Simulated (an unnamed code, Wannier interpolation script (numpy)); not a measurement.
# Strain and the Hall conductivities of ZnAg, part 2 of 2

Aim: follow the Hall conductivities of ZnAg as the cell is strained.

unnamed code; PBE, plane waves, spinors with spin–orbit coupling; Wannier interpolation.

So far. Step 6 (Overlaps and projections): The run wrote the overlaps, projections and energies for the next step. Step 8 (Self-consistent run, the unnamed code): The run, held to time reversal, converged; its Fermi energy lies at 15.75 eV on this program's zero.

## Step 9: Wannier functions

Level of this step: PBE plane-wave DFT on spinors with spin-orbit coupling, PAW potentials; Wannier functions (unnamed code).

The Wannier step is made anew for this run.

Trial orbitals: Zn 4s, Zn 4p, Zn 3d, Ag 5s, Ag 5p and Ag 4d (36 spinor functions). The windows are counted from the Fermi energy of the run before: outer to 40.3 eV above it, frozen to 3.0 eV.

Input file input.yaml:

```yaml
crystal:
  lattice:
    - [1.53516618, -2.27645096, 0.0]
    - [1.53516618, 2.27645096, 0.0]
    - [0.0, 0.0, 4.38441957]
  atoms:
    - { symbol: Zn, position: [0.5, 0.5, 0.5] }
    - { symbol: Ag, position: [0.0, 0.0, 0.0] }
kpoints:
  mp_grid: { grid: [8, 8, 5] }
scf:
  occupations: { method: fermi_dirac, width: 0.05 }
  n_extra_bands: 15
  max_iter: 120
hamiltonian:
  xc: pbe
magnetization:
  noncollinear: true
  spin_orbit: true
checkpoint:
  read: ck
output:
  wannier:
    kmesh: [5, 5, 3]
    projections:
      - { species: Zn, l: s, shell: 4 }
      - { species: Zn, l: p, shell: 4 }
      - { species: Zn, l: d, shell: 3 }
      - { species: Ag, l: s, shell: 5 }
      - { species: Ag, l: p, shell: 5 }
      - { species: Ag, l: d, shell: 4 }
    seedname: w
    disentanglement: { window: [5.7, 56.08], frozen_window: [5.7, 18.75] }
```

The run is started by

```
dft run input.yaml --threads 4 --pin off --max-ram 9216MiB --backend cpu --events-out ev --progress --plain --runs-dir out
```

Numbers of over 12 decimals in the logs are rounded to 6 here.

Output:

```text
[...]
Crystal: 2 atoms, lattice volume = 30.645 Å³
Basis set: ecut = 420 eV, 617 PW (Γ)
Bands: 46, of which v1, the nominal top of the filled ones, is band 31 counted from 1 (30 counted from 0)
Symmetry: 8 space group operations + 8 with time reversal
[...]
k-points: 63 of 320
Projection manifold: j_resolved (fully-relativistic pseudo-atomic orbitals)
[...]
k-point 0: bands = [... 27 lower, 11.3524, 11.6296, 11.6296, 13.9802, 13.9802, 17.6799, 17.6799, 28.2545, ... 11 higher]
  k-point 1: bands = [... 27 lower, 11.2630, 11.5954, 11.5954, 12.2717, 12.2717, 20.0245, 20.0245, 28.7795, ... 11 higher]
  k-point 2: bands = [... 27 lower, 10.9697, 11.2002, 11.2002, 11.5632, 11.5632, 23.9363, 23.9363, 28.5687, ... 11 higher]
  k-point 62: bands = [... 27 lower, 12.4236, 15.8190, 15.8190, 15.9497, 15.9497, 17.9651, 17.9651, 19.4037, ... 11 higher]
[key lines of the parts left out:]
SCF converged after 3 iterations
Magnetization: |M| = 0.0000 μB,  M = (+0.0000, +0.0000, +0.0000) μB
Free energy (F): -10911.996374 eV
Fermi energy:    15.751807 eV
```

Run time: 12 s. Hardware: 4 threads of Intel Xeon Platinum 8488C (Sapphire Rapids), shared host; peak memory 0.77 GiB; 38 s of CPU time.

The run wrote the overlaps, projections and energies for the next step.

## Step 10: Sums over the zone

The script again builds its own model from the overlaps and sums it.

Input file berry.in:

```
seed = w
model = projections
fermi_energy = 15.75182
temperature = 100
threads = 4
electrons = 23
meshes = 20 20 12  40 40 24  60 60 36
reduce_mesh = true
outer_window = 5.7 54.33
frozen_window = 5.7 18.75
subspace_iterations = 15
spread_steps = 150
start = atomic
l_leaves_out = 2 5  # p shells of the metals
broadening = 0.05
bands_file = bands.tsv
path = 0 0 0  -0.5 0.5 0  -0.36369312 0.63630688 0  0.36369312 0.36369312 0  0 0 0  0 0 0.5
check_window = 1.5
```

The run is started by

```
python berry.py berry.in
```

Output:

```text
Wannier interpolation of Berry-phase quantities

 bands 82, functions 36, k-points 75 (5 5 3), neighbours 8
 states in the outer window: 64 to 72; frozen: 22 to 26
 subspace: Omega_I = 21.4679 A^2 after 15 iterations; least singular value of the projections 8.69e-02; spread descent 40 steps; share on the trial orbitals 0.9912
 total spread 35.0354 A^2
   n      centre (A)                     spread (A^2)
   1    1.5352    0.0000    2.1922     1.4577
   2    1.5352    0.0000    2.1922     1.4577
   3    1.5352    0.0000    2.1922     1.4526
   4    1.5352    0.0000    2.1922     1.4526
   5    1.5352    0.0000    2.1922     1.4980
   6    1.5352    0.0000    2.1922     1.4980
[...]
sums are averaged over 16 operations of the point group (8 with time reversal)
 Fermi level of the model for 23 electrons at 100 K: 15.4890 eV (-263 meV from the typed one)

 bands on the path within 1.5 eV of the Fermi level: miss against the run's own, r.m.s. 72.8 meV, largest 191 meV (256 levels)
 model ready after 12 s

 anomalous Hall conductivity at the Fermi level (S/cm)
   mesh            T = 0: yz          zx          xy    |  T: yz          zx          xy       seconds   points summed
   20   20   12          0.0         0.0         0.0  |         0.0         0.0         0.0       3.5      4800
   40   40   24          0.0         0.0         0.0  |         0.0         0.0         0.0       5.9      7875
   60   60   36          0.0         0.0         0.0  |         0.0         0.0         0.0      15.7     22575
 mesh 20 20 12: spin Hall z:xy x:yz y:zx      35.9      32.2      34.1; orbital     175.0      47.7     533.7; Nernst   0.000   0.000   0.000
 mesh 40 40 24: spin Hall z:xy x:yz y:zx      37.2      31.2      33.7; orbital     167.7      48.8     536.1; Nernst   0.000   0.000   0.000
 mesh 60 60 36: spin Hall z:xy x:yz y:zx      36.6      29.8      33.5; orbital     171.8      41.8     507.6; Nernst   0.000   0.000   0.000
 largest part removed by the averaging on the shifted mesh 20 20 12 (noise of model and mesh): ahc 0, shc 15, ohc 102

 at the Fermi level, T = 100 K: states below 23.002, density of states 0.432 /eV a cell
[...]
plasma energies xx yy zz (eV):    8.287    9.580    8.983
[...]
spin Hall conductivity ((hbar/e) S/cm); rows current, columns field
   x         0.0        0.0        0.0
             0.0        0.0       29.8
             0.0      -29.4        0.0
   y         0.0        0.0      -32.8
             0.0        0.0        0.0
            33.5        0.0        0.0
   z         0.0       36.6        0.0
           -35.7        0.0        0.0
             0.0        0.0        0.0
 orbital (atom-centred) Hall conductivity ((hbar/e) S/cm); rows current, columns field
   x         0.0        0.0        0.0
             0.0        0.0       41.8
             0.0     -439.4        0.0
   y         0.0        0.0      -79.0
             0.0        0.0        0.0
           507.6        0.0        0.0
   z         0.0      171.8        0.0
           -48.5        0.0        0.0
             0.0        0.0        0.0
[...]
done after 37 s
```

Wall time 37 s (4 threads); peak memory 0.38 GiB; 2 min of CPU time.

The model misses the run's bands near the Fermi energy by more than 50 meV r.m.s. or 400 meV, so its sums are not taken as properties.

Read from the output:

```
least singular value of the projections            : 0.08691
miss along the path near the Fermi energy, r.m.s.  : 0.07285 eV
miss along the path near the Fermi energy, largest : 0.1912 eV
```

## Step 11: Outcome

* comparison: none obtained

In words: Fewer than two runs gave values that stand (unstrained: the model missed its limits, volume strain +0.030: the model missed its limits and volume strain -0.030: the model missed its limits), so the series gives no comparison.

[Logs and program files are shortened in this print: banners, set-up blocks, solver, clock and traceback lines can be left out without a mark of their own.]

[Logs are printed without paths, hosts, clocks, repeated set-up lines and the standing remarks that a program may print on its own settings, such as how far it seeks lower states.]

[Hosts, paths, dates, database ids (printed as entryN), source tags and the programs' standing remarks are cut or masked in the printed files.]

[Where a cell is said to come from a database of computed structures, the database is the Materials Project.]

[Lattice constants of own cells that a recipe calls measured were typed without a cited source.]
